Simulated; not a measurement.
## Optical response of CsNiI3

Aim: the dielectric function of CsNiI3, and the optical constants that follow from it.

Calculated with an electronic-structure code; DFT, PBE, plane-wave PAW, default files, scalar-relativistic, independent-particle optical response without local fields.

In doubt: warnings of the run leave room for a lower electronic state, so energies may not be the lowest and differences between runs may mislead.

## 1. Starting point

The structure is hexagonal, space group P6_3/mmc (No. 194). The conventional cell has a = 7.947 Å, b = 7.947 Å, c = 6.657 Å, α = 90.00°, β = 90.00°, γ = 120.00°. Nearest to Cs lie 12 I at 3.97 to 4.10 Å. Nearest to I lie 2 Ni at 2.75 Å and 4 Cs at 3.97 to 4.10 Å. Nearest to Ni lie 6 I at 2.75 Å. Farther neighbours and most contacts between anions are not listed.

## 2. Ground state and bands

The self-consistent density comes first; it also tells whether there is a gap, which decides the occupations and the need for a Drude term.

This step: DFT, PBE, plane-wave PAW, default files, scalar-relativistic, ground state.

The input, input.yaml:

```yaml
crystal:
  lattice:
    - [7.9469, 0.0, 0.0]
    - [-3.97345, 6.8822172813, 0.0]
    - [0.0, 0.0, 6.6575]
  atoms:
    - { symbol: Cs, position: [0.6666666667, 0.3333333333, 0.25] }
    - { symbol: Cs, position: [0.3333333333, 0.6666666667, 0.75] }
    - { symbol: I, position: [0.3189499999, 0.159475, 0.75] }
    - { symbol: I, position: [0.159475, 0.840525, 0.25] }
    - { symbol: I, position: [0.840525, 0.6810500001, 0.75] }
    - { symbol: I, position: [0.6810500001, 0.840525, 0.25] }
    - { symbol: I, position: [0.840525, 0.159475, 0.75] }
    - { symbol: I, position: [0.159475, 0.3189499999, 0.25] }
    - { symbol: Ni, position: [0.0, 0.0, 0.5], spin: 1.0 }
    - { symbol: Ni, position: [0.0, 0.0, 0.0], spin: 1.0 }
magnetization:
  spin_polarized: true
kpoints:
  mp_grid: { grid: [4, 4, 4] }
  band_path:
    path:
      - [[0.0, 0.0, 0.0], [0.5, 0.0, 0.0], [0.33333333, 0.33333333, 0.0], [0.0, 0.0, 0.0], [0.0, 0.0, 0.5], [0.5, 0.0, 0.5], [0.33333333, 0.33333333, 0.5], [0.0, 0.0, 0.5]]
      - [[0.5, 0.0, 0.5], [0.5, 0.0, 0.0]]
      - [[0.33333333, 0.33333333, 0.0], [0.33333333, 0.33333333, 0.5]]
    npoints: 6
scf:
  occupations: { method: fermi_dirac, width: 0.05 }
  n_extra_bands: 15
hamiltonian:
  xc: pbe
  pseudopotentials: { kind: paw }
output:
  forces: true
  stress: true
  populations: true
  write_bands: true
```

The run is started by

```sh
$ dft run input.yaml --threads 4 --pin off --max-ram 8192MiB --backend cpu --events-out ev --progress --plain --runs-dir out
```

Numbers of over 12 decimals in the logs are rounded to 6 here.

Output:

```text
Warning: the band count 93 (scf.n_extra_bands) hosts the net moment |M| = 2.0000 μB (N_el = 156) but caps the reachable moment at 2·n_bands − N_el = 30.0000 μB, below the 95 bands that the automatic rule leaves for it — a moment growing past the seed, or the majority channel's smearing tail, pins there with fewer empty majority states than that count leaves; raise or omit scf.n_extra_bands unless the cap is intended
scf.n_extra_bands = 15 over 78 filled bands (N_el = 156.0): the run solves 93 bands
Engine: dft, x86_64-unknown-linux-gnu
Pseudopotentials: kind: paw
Pseudopotential: Cs, paw, valence charge 9, recommended cutoff 420 eV (normal), Cs.paw
Pseudopotential: I, paw, valence charge 17, recommended cutoff 420 eV (normal), I.paw
Pseudopotential: Ni, paw, valence charge 18, recommended cutoff 420 eV (normal), Ni.paw
Functional definition: PBE
  parameter kappa = 0.804
  parameter beta = 0.066725
  exchange = pbe_x(kappa = kappa, mu = beta*pi^2/3)
  correlation = pbe_c(beta = beta)
Crystal: 10 atoms, lattice volume = 364.114 Å³
Basis set: ecut = 420 eV, 7109 PW (Γ), exchange–correlation on 108×108×90 points (8 copies of the dense FFT grid, shifted against one another)
Bands: 93, of which v1, the nominal top of the filled ones, is band 78 counted from 1 (77 counted from 0)
Symmetry: 24 space group operations
Space group: P63/mmc (ITA 194), of the structure as read, at distance tolerance 7.1e-5 Å
Magnetic group: BNS 194.263 (UNI 1493), of the structure as read, at distance tolerance 7.1e-5 Å
k-points: 12 of 64
Non-local potential: Cs, projectors of the file, l = 0: 3, l = 1: 2, l = 2: 2, l = 3: 2
Non-local potential: I, projectors of the file, l = 0: 2, l = 1: 2, l = 2: 2, l = 3: 2
Non-local potential: Ni, projectors of the file, l = 0: 3, l = 1: 2, l = 2: 3, l = 3: 1
PAW form: soft (Blöchl's): semilocal exchange-correlation on the pseudo side does not see the compensation charge
PAW one-centre angular grid: Cs, 194 points (default); XC on 64 Gauss nodes
PAW one-centre angular grid: I, 590 points (default); XC on 64 Gauss nodes
PAW one-centre angular grid: Ni, 590 points (default); XC on 64 Gauss nodes
Initial density: superposition of atomic densities (chi_scale 0.1, normalization cell, long waves kept (reshape's long-wave potential 0.01 eV rms))
Starting moments: Σ|m| = 2 μB on 2 of 10 sites
Initial wavefunctions: pseudopotential atomic-orbital guess
Functional: x = pbe(κ = 0.804, μ = 0.219515), c = pbe(β = 0.066725)
SCF iter   1: F=—  HF=-68104.737686 eV  |F-HF|=—  |Δ(HF+E_count)|=         —  Δρ=6.89e-2 (↑3.74e-2 ↓6.89e-2)  dr2=3.67e1  dr2_m=9.18e-1  M=1.593 μB ∫|m|=1.596 μB  β_m=0.30  ethr=3.10e-3  ⟨swp⟩=7.1  Hψ=8658  notcnv=0  defer=70
Mixer restart at iter 1: flushing history
preconditioner: auto → Kerker (q_TF=auto, 2.369 Å⁻¹)  [metal: Δε(μ)=0.016 eV  Ē_g=8.527 eV  σ=0.050 eV  W_gap=0.08  n_scr=70 (ndim 8)  ℏωp=17.0 eV  f_vac=0.042  D(μ)=11.74/eV (n_scr^D=70)]
spin=Collinear: Kerker preconditioning applied to the charge; magnetization (m = ρ↑ − ρ↓) channel mixes plain (no charge-response kernel on spin).
SCF iter   2: F=—  HF=-68106.725743 eV  |F-HF|=—  |Δ(HF+E_count)|=    1.99e0  Δρ=2.59e-2 (↑1.83e-2 ↓2.59e-2)  dr2=4.44e0  dr2_m=1.08e0  M=3.539 μB ∫|m|=3.560 μB  β_m=0.31  ethr=3.10e-3  ⟨swp⟩=3.3  Hψ=5230  notcnv=0  defer=148
SCF iter   3: F=—  HF=-68106.037657 eV  |F-HF|=—  |Δ(HF+E_count)|=   6.88e-1  Δρ=1.62e-2 (↑1.62e-2 ↓1.58e-2)  dr2=3.45e0  dr2_m=4.67e-1  M=3.598 μB ∫|m|=3.631 μB  β_m=0.32  ethr=2.85e-3  ⟨swp⟩=2.3  Hψ=2761  notcnv=0  defer=144
SCF iter   4: F=—  HF=-68105.739812 eV  |F-HF|=—  |Δ(HF+E_count)|=   2.98e-1  Δρ=1.42e-2 (↑5.89e-3 ↓1.42e-2)  dr2=1.24e0  dr2_m=2.43e-1  M=3.924 μB ∫|m|=4.013 μB  β_m=0.61  ethr=2.21e-3  ⟨swp⟩=3.1  Hψ=3137  notcnv=0  defer=144
SCF iter   5: F=—  HF=-68105.251184 eV  |F-HF|=—  |Δ(HF+E_count)|=   4.89e-1  Δρ=3.49e-3 (↑2.24e-3 ↓3.49e-3)  dr2=2.88e-1  dr2_m=1.47e-2  M=3.982 μB ∫|m|=4.133 μB  β_m=0.76  ethr=7.93e-4  ⟨swp⟩=4.0  Hψ=3779  notcnv=0  defer=142
SCF iter   6: F=—  HF=-68105.143780 eV  |F-HF|=—  |Δ(HF+E_count)|=         —  Δρ=9.48e-4 (↑9.16e-4 ↓9.48e-4)  dr2=5.54e-2  dr2_m=5.14e-5  M=3.991 μB ∫|m|=4.169 μB  β_m=0.76  ethr=1.84e-4  ⟨swp⟩=4.2  Hψ=3699  notcnv=0  defer=142
Mixer restart at iter 6: flushing history
SCF iter   7: F=—  HF=-68105.150291 eV  |F-HF|=—  |Δ(HF+E_count)|=   6.51e-3  Δρ=3.98e-3 (↑1.66e-3 ↓3.98e-3)  dr2=7.74e-2  dr2_m=5.26e-3  M=3.985 μB ∫|m|=4.154 μB  β_m=0.48  ethr=3.55e-5  ⟨swp⟩=2.2  Hψ=4415  notcnv=0  defer=142
SCF iter   8: F=—  HF=-68105.147261 eV  |F-HF|=—  |Δ(HF+E_count)|=   3.03e-3  Δρ=9.88e-4 (↑5.53e-4 ↓9.88e-4)  dr2=1.63e-2  dr2_m=1.04e-3  M=3.987 μB ∫|m|=4.158 μB  β_m=0.34  ethr=3.55e-5  ⟨swp⟩=2.0  Hψ=4458  notcnv=0  defer=142
SCF iter   9: F=—  HF=-68105.148376 eV  |F-HF|=—  |Δ(HF+E_count)|=   1.11e-3  Δρ=8.56e-4 (↑3.50e-4 ↓8.56e-4)  dr2=8.85e-3  dr2_m=6.57e-4  M=3.985 μB ∫|m|=4.155 μB  β_m=0.70  ethr=1.04e-5  ⟨swp⟩=1.0  Hψ=2232  notcnv=0  defer=142
SCF iter  10: F=—  HF=-68105.146893 eV  |F-HF|=—  |Δ(HF+E_count)|=   1.48e-3  Δρ=7.39e-4 (↑2.58e-4 ↓7.39e-4)  dr2=3.64e-3  dr2_m=2.31e-4  M=3.985 μB ∫|m|=4.157 μB  β_m=0.85  ethr=5.67e-6  ⟨swp⟩=2.0  Hψ=3048  notcnv=0  defer=142
SCF iter  11: F=—  HF=-68105.146798 eV  |F-HF|=—  |Δ(HF+E_count)|=   9.50e-5  Δρ=1.39e-4 (↑4.24e-5 ↓1.39e-4)  dr2=1.99e-4  dr2_m=1.21e-5  M=3.985 μB ∫|m|=4.156 μB  β_m=0.92  ethr=2.33e-6  ⟨swp⟩=2.0  Hψ=2854  notcnv=0  defer=142
SCF iter  12: F=—  HF=-68105.146770 eV  |F-HF|=—  |Δ(HF+E_count)|=   2.80e-5  Δρ=2.32e-5 (↑1.06e-5 ↓2.32e-5)  dr2=6.11e-6  dr2_m=4.49e-7  M=3.985 μB ∫|m|=4.156 μB  β_m=0.96  ethr=1.28e-7  ⟨swp⟩=2.0  Hψ=3070  notcnv=0  defer=142
SCF iter  13: F=—  HF=-68105.146775 eV  |F-HF|=—  |Δ(HF+E_count)|=   5.69e-6  Δρ=8.21e-6 (↑5.06e-6 ↓8.21e-6)  dr2=8.23e-7  dr2_m=1.71e-8  M=3.985 μB ∫|m|=4.157 μB  β_m=0.95  ethr=3.92e-9  ⟨swp⟩=2.0  Hψ=3214  notcnv=0  defer=142
SCF iter  14: F=-68105.146776 eV  HF=-68105.146776 eV  |F-HF|=8.50e-8  |Δ(HF+E_count)|=   1.59e-7  Δρ=2.71e-6 (↑2.27e-6 ↓2.71e-6)  dr2=8.76e-8  dr2_m=1.09e-8  M=3.985 μB ∫|m|=4.157 μB  ethr=6.41e-11  ⟨swp⟩=16.5  Hψ=15069  notcnv=0
SCF 1 converged in 14 iterations: F = -68105.146776 eV  dr2 = 8.76e-8
  greatest PAW one-centre occupation: 1.002 electrons in one spin orbital (limit 2), on the Ni atom at site 9 (counted from 0), in its partial waves of l = 1
WARN: an SCF from antiferromagnetic starting moments (0.00, 0.00, 0.00, 0.00, 0.00, 0.00, 0.00, 0.00, -1.26, 1.26 Bohr magnetons, atom by atom) was not made, by what the run has read of turns of its moments that order reads lower: the deck asks for what bars it, or types moments that do (magnetization.spin_polarized, in the input reference, names some of the keys), or the run goes by scf.lower_state_search: light, the default, which as a rule tries one only behind a close that has lost an order of both signs, or on which an open d or half-filled 4f shell of a PAW file has lost a moment that was set nearer to Hund's than to what is left; [rest of the remark cut]
NSCF: frozen V_eff on 57 k-points
SCF converged after 14 iterations
Magnetization: 3.9852 μB (79.9926 up, 76.0074 down)
Absolute magnetization: 4.1569 μB (∫|ρ↑−ρ↓|, with the PAW one-centre terms)
Spin contamination: 0.0090 ħ² per cell (⟨S²⟩ above its minimum at these occupations)
Per-site moments (μB) at R_I (Å): [(0.00947922, 1.639557), (0.00947922, 1.639557), (0.141443, 1.136326), (0.141443, 1.136326), (0.141443, 1.136326), (0.141443, 1.136326), (0.141443, 1.136326), (0.141443, 1.136326), (1.281195, 1.136326), (1.281195, 1.136326)]
Free energy (F): -68105.146776 eV
Harris-Foulkes:  -68105.146776 eV  (|F-HF|=8.50e-8)
Internal energy: -68105.142862 eV  (E = F + TS)
E sigma→0 (E₀):  -68105.144819 eV
Entropy (-TS):   -0.003914 eV (-0.391 meV/atom)
Fermi energy:    6.679875 eV
--- Per-component energies (eV) ---
  E_band       = -3271.806545
  E_kinetic    = 1978.552377
  E_local      = -27319.898546  (includes V_loc(G=0)·N_el)
  E_nonlocal   = 805.599713
  E_hartree    = 13058.774812
  E_xc         = -1282.832739
  E_vxc        = -1238.104509  (∫ρ·V_xc dr)
  E_paw        = -42304.528993  (= ΣΔE_a)
  E_vpaw       = -3615.511587  (= ΣTr[D̂ρ^β])
  E_aug_tail   = 0.000926  (compensation charges beyond the density's cutoff)
  E_ewald      = -13040.810411
  E_smearing   = -0.003914  (= −TS)
  E_closure    = -0.000000  (closes the sum)
  Σ components = -68105.146776   (vs F -68105.146776, Δ=0.00e0)
--- Forces (eV/Å), atoms counted from 1 ---
  atom   1  Cs    -0.00000000    -0.00000000     0.00000000
  atom   2  Cs    -0.00000000     0.00000000     0.00000000
  atom   3  I     -0.06844435    -0.03951636     0.00000000
  atom   4  I     -0.06844435     0.03951636     0.00000000
  atom   5  I      0.00000000     0.07903273     0.00000000
  atom   6  I      0.06844435     0.03951636     0.00000000
  atom   7  I      0.06844435    -0.03951636     0.00000000
  atom   8  I     -0.00000000    -0.07903273     0.00000000
  atom   9  Ni     0.00000000    -0.00000000     0.00000000
  atom  10  Ni     0.00000000     0.00000000    -0.00000000
  max |Σ_I F_I| component: 2.78e-17 eV/Å
--- Stress (GPa, compression-positive) ---
        1.079651       0.000000       0.000000
       -0.000000       1.079651       0.000000
        0.000000       0.000000       1.191469
  P = ⅓ Tr σ = 1.1169 GPa (11.169 kbar)
--- Band table (eV; the first three rows and the last of 24) ---
  k-point 0 ↑: bands = [... 74 lower, 5.5684, 5.7914, 5.7914, 5.9259, 6.5426, 6.5426, 9.1704, 9.5806, ... 11 higher]
  k-point 1 ↑: bands = [... 74 lower, 5.6235, 5.7698, 5.9106, 5.9106, 6.4003, 6.4003, 8.8981, 9.9087, ... 11 higher]
  k-point 2 ↑: bands = [... 74 lower, 5.4553, 5.4553, 6.1145, 6.1145, 6.1145, 6.1145, 9.2700, 9.2700, ... 11 higher]
  k-point 11 ↓: bands = [... 74 lower, 5.7815, 5.7815, 7.0005, 7.0005, 7.1869, 7.1869, 10.3143, 10.3143, ... 11 higher]
--- Löwdin populations: 10 sites ---
  site symbol       q [e]    m [muB]
     0     Cs      8.3024     0.0066
     1     Cs      8.3024     0.0066
     2      I     17.3649     0.2547
     3      I     17.3649     0.2547
     4      I     17.3649     0.2547
     5      I     17.3649     0.2547
     6      I     17.3649     0.2547
     7      I     17.3649     0.2547
     8     Ni     17.3084     1.2239
     9     Ni     17.3084     1.2239
  spilling = 0.003777 (of n_electrons = 156.000000)
```

Elapsed: 2.8 min, on 4 threads of Intel Xeon at 2.50GHz (Skylake/Cascade Lake), shared host; peak memory 2.2 GiB; 5.7 min of CPU time.

Read-outs, printed or worked out from the files:

```
free energy            : -68105.1468 eV
Fermi energy           : 6.680 eV
gap by band count      : 0.3371 eV
magnetization          : 3.985 μB
absolute magnetization : 4.157 μB
electrons              : 156
symmetry operations    : 24
pressure               : 1.117 GPa
volume                 : 364.1 Å³
gap on the path        : 0.3252 eV
```

There is a gap, 0.33 eV on the path, so no carriers' term is needed. The cell is left with a pressure of 1.1 GPa and forces up to 0.08 eV/Å, as it stands unrelaxed at this level.

Both spins together. The electronic bands at the labelled points (eV, zero at the Fermi level; v1 is the highest filled band, c1 the lowest empty one):

| point | v4 | v3 | v2 | v1 | c1 | c2 | c3 | c4 |
| --- | --- | --- | --- | --- | --- | --- | --- | --- |
| Γ | -0.75 | -0.67 | -0.14 | -0.14 | 0.23 | 0.23 | 1.02 | 1.02 |
| halfway | -0.86 | -0.83 | -0.62 | -0.17 | 0.24 | 0.28 | 0.66 | 0.99 |
| M | -0.86 | -0.84 | -0.77 | -0.17 | 0.25 | 0.33 | 0.40 | 0.98 |
| halfway | -0.86 | -0.85 | -0.78 | -0.35 | 0.27 | 0.32 | 0.48 | 0.85 |
| K | -0.81 | -0.81 | -0.65 | -0.65 | 0.30 | 0.30 | 0.64 | 0.64 |
| halfway | -0.86 | -0.82 | -0.60 | -0.26 | 0.25 | 0.28 | 0.64 | 0.93 |
| Γ | -0.75 | -0.67 | -0.14 | -0.14 | 0.23 | 0.23 | 1.02 | 1.02 |
| halfway | -0.77 | -0.77 | -0.28 | -0.28 | 0.38 | 0.38 | 0.87 | 0.87 |
| A | -0.56 | -0.56 | -0.56 | -0.56 | 0.61 | 0.61 | 0.61 | 0.61 |
| halfway | -0.85 | -0.85 | -0.57 | -0.57 | 0.41 | 0.41 | 0.60 | 0.60 |
| L | -0.88 | -0.88 | -0.58 | -0.58 | 0.24 | 0.24 | 0.60 | 0.60 |
| halfway | -0.90 | -0.90 | -0.65 | -0.65 | 0.28 | 0.28 | 0.53 | 0.53 |
| H | -0.91 | -0.91 | -0.73 | -0.73 | 0.33 | 0.33 | 0.45 | 0.45 |
| halfway | -0.86 | -0.86 | -0.61 | -0.61 | 0.39 | 0.39 | 0.57 | 0.57 |
| A | -0.56 | -0.56 | -0.56 | -0.56 | 0.61 | 0.61 | 0.61 | 0.61 |
| jump to L | -0.88 | -0.88 | -0.58 | -0.58 | 0.24 | 0.24 | 0.60 | 0.60 |
| halfway | -0.92 | -0.84 | -0.67 | -0.33 | 0.20 | 0.39 | 0.44 | 0.82 |
| M | -0.86 | -0.84 | -0.77 | -0.17 | 0.25 | 0.33 | 0.40 | 0.98 |
| jump to K | -0.81 | -0.81 | -0.65 | -0.65 | 0.30 | 0.30 | 0.64 | 0.64 |
| halfway | -0.88 | -0.88 | -0.64 | -0.64 | 0.28 | 0.28 | 0.59 | 0.59 |
| H | -0.91 | -0.91 | -0.73 | -0.73 | 0.33 | 0.33 | 0.45 | 0.45 |

(Part 1 of 2 ends here.)

[Logs are printed without paths, hosts, clocks, repeated set-up lines and the standing remarks that a program may print on its own settings, such as how far it seeks lower states.]

[Hosts, paths, dates, database ids (printed as entryN), source tags and the programs' standing remarks are cut or masked in the printed files.]
